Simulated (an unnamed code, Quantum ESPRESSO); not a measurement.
# KI (Pm-3m): what goes wrong in a phonon run

What do faulty inputs do to a phonon run on KI (Pm-3m)?

Calculated with Quantum ESPRESSO 7.5; DFT LDA, scalar-relativistic, plane waves, JTH PAW pseudopotentials.

This is a report of a sequence of runs, with most program output left out.

### Step 1. The structure

Symmetry: Pm-3m, No. 221, cubic system. Conventional cell: a = 4.124 Å, b = 4.124 Å, c = 4.124 Å, α = 90.00°, β = 90.00°, γ = 90.00°. K has 8 I at 3.57 Å nearest. I has 8 K at 3.57 Å nearest. Farther neighbours and most contacts between anions are not listed.

### Step 2. Self-consistent run for the response

Perturbation theory inherits every error of the wavefunctions, so the threshold is set near the limit of the arithmetic. With a gap, occupations are fixed, which also allows the response to an electric field.

scf.in reads:

```
&CONTROL
  calculation = 'scf'
  prefix      = 'x'
  outdir      = './tmp'
  pseudo_dir  = './pseudo'
  tprnfor     = .true.
  tstress     = .true.
/
&SYSTEM
  ibrav       = 0
  nat         = 2
  ntyp        = 2
  ecutwfc     = 40.0
  ecutrho     = 200.0
  occupations = 'fixed'
  nbnd        = 10
/
&ELECTRONS
  conv_thr         = 1.0d-12
  mixing_beta      = 0.7
  electron_maxstep = 100
/
ATOMIC_SPECIES
 K      39.0983  K.upf
 I     126.9045  I.upf
CELL_PARAMETERS angstrom
     4.124186147    0.000000000    0.000000000
     0.000000000    4.124186147    0.000000000
     0.000000000    0.000000000    4.124186147
ATOMIC_POSITIONS crystal
 K      0.000000000   0.000000000   0.000000000
 I      0.500000000   0.500000000   0.500000000
K_POINTS automatic
 6 6 6 0 0 0
```

Run with:

```sh
$ OMP_NUM_THREADS=1 mpirun -n 4 pw.x -nk 4 -in scf.in > scf.out
```

Run time: 3.6 s. Hardware: 4 MPI ranks of Arm Neoverse V2, shared host.

This step gave:

| Item | Value |
| --- | --- |
| volume per atom | 35.07 Å³ |
| pressure | 0.006000 GPa |
| gap on the k-mesh | 3.310 eV |

The cell stands at 0.0060 GPa, close enough for phonons.

### Step 3. Linear response on the mesh

Linear response treats each wavevector in the unit cell, with no supercell; the 2×2×2 mesh fixes the range of the force constants to be had.

ph.in reads:

```
phonons
&INPUTPH
  prefix = 'x'
  outdir = './tmp'
  fildyn = 'x.dyn'
  tr2_ph = 1.0d-18
  epsil  = .true.
  ldisp  = .true.
  nq1    = 2
  nq2    = 2
  nq3    = 2
/
```

Run with:

```sh
$ OMP_NUM_THREADS=1 mpirun -n 4 ph.x -nk 4 -in ph.in > ph.out
```

It took 1.8 min on 4 MPI ranks; 7.2 min of CPU time.

Read from the output:

| Property | Result |
| --- | --- |
| miss of the charge sum rule | 0.01715 e |
| largest acoustic frequency at the zone centre before the sum rule | 0.84 cm⁻¹ |
| highest optical zone-centre mode (no LO-TO term) | 88.31 cm⁻¹ |
| lowest optical zone-centre mode | 88.31 cm⁻¹ |
| mean high-frequency dielectric constant | 3.618 |
| largest Born charge in size (third of the trace) | 1.248 e |
| lowest mode on the q mesh (acoustic ones at the zone centre apart) | 27.94 cm⁻¹ |

Frequencies (cm⁻¹) at each irreducible wavevector; negative means imaginary. Frequencies by wavevector:

```csv
q (fractions),star,mode 1,mode 2,mode 3,mode 4,mode 5,mode 6
0 0 0,1,0.84,0.84,0.84,88.31,88.31,88.31
0 0 -0.5,3,37.86,37.86,73.49,73.49,81.79,137.8
0 -0.5 -0.5,3,27.94,65.36,65.36,69.98,108.5,108.5
-0.5 -0.5 -0.5,1,71.29,71.29,71.29,102.8,102.8,102.8
```

Born charge (rows field, columns displacement), before the sum rule (e), principal values of the symmetric part by kind of site:

```csv
atom,atoms with these values,low,middle,high,mean
K1,1,1.23,1.23,1.23,1.23
I2,1,-1.25,-1.25,-1.25,-1.25
```

In full for I2:

```
-1.25  0.00  0.00
 0.00 -1.25  0.00
 0.00  0.00 -1.25
```

High-frequency dielectric tensor:

```
3.62 0.00 0.00
0.00 3.62 0.00
0.00 0.00 3.62
```

The acoustic modes at Γ come out as far as 0.8 cm⁻¹ from zero, where they should vanish, a small numerical error; the Born charges miss their sum rule by 0.017 e, which is good.

### Step 4. Self-consistent run for the response: a ground state far from converged

Changes to scf.in since step 2:

```diff
@@ -18,5 +18,5 @@
 &ELECTRONS
-  conv_thr         = 1.0d-12
+  conv_thr         = 0.001
   mixing_beta      = 0.7
-  electron_maxstep = 100
+  electron_maxstep = 60
 /
```

Run with:

```sh
$ OMP_NUM_THREADS=1 mpirun -n 4 pw.x -nk 4 -in scf.in > scf.out
```

It took 1.6 s on 4 MPI ranks.

The run ended normally, but on settings that are not sound.

The fault: a ground state far from converged; the pressure is -0.128 GPa against 0.006000 GPa in the sound run.

Errors of the wavefunctions pass into the response; the ground state has to be converged as tightly as in the sound run.

### Step 5. Zone-centre response: a ground state far from converged

The response is run on the faulty ground state of the step before.

ph.in reads:

```
phonons
&INPUTPH
  prefix   = 'x'
  outdir   = './tmp'
  fildyn   = 'b.dyn'
  tr2_ph   = 1.0d-18
  epsil    = .true.
  niter_ph = 50
/
0.000000000 0.000000000 0.000000000
```

Run with:

```sh
$ OMP_NUM_THREADS=1 mpirun -n 4 ph.x -nk 4 -in ph.in > ph.out
```

The job ended after 30 s (4 MPI ranks; 2 min of CPU time).

The run ended normally, but on settings that are not sound.

The fault: a ground state far from converged; the modes run from 19 to 120 cm⁻¹, where the sound run has 1 to 88 cm⁻¹.

Errors of the wavefunctions pass into the response; the ground state has to be converged as tightly as in the sound run.

### Step 6. Outcome

```json
{
  "A ground state far from converged (pw.x)": "ran to the end; the pressure is -0.128 GPa against 0.006000 GPa in the sound run",
  "A ground state far from converged (ph.x)": "ran to the end; the modes run from 19 to 120 cm⁻¹, where the sound run has 1 to 88 cm⁻¹"
}
```

What this shows: It runs on without an error for a ground state far from converged; there the results, not the exit status, have to be read.

[Host names and launcher messages were left out of these logs when they were recorded.]

[Logs are printed without paths, hosts, clocks, repeated set-up lines and the standing remarks that a program may print on its own settings, such as how far it seeks lower states.]

[Hosts, paths, dates, database ids (printed as entryN), source tags and the programs' standing remarks are cut or masked in the printed files.]
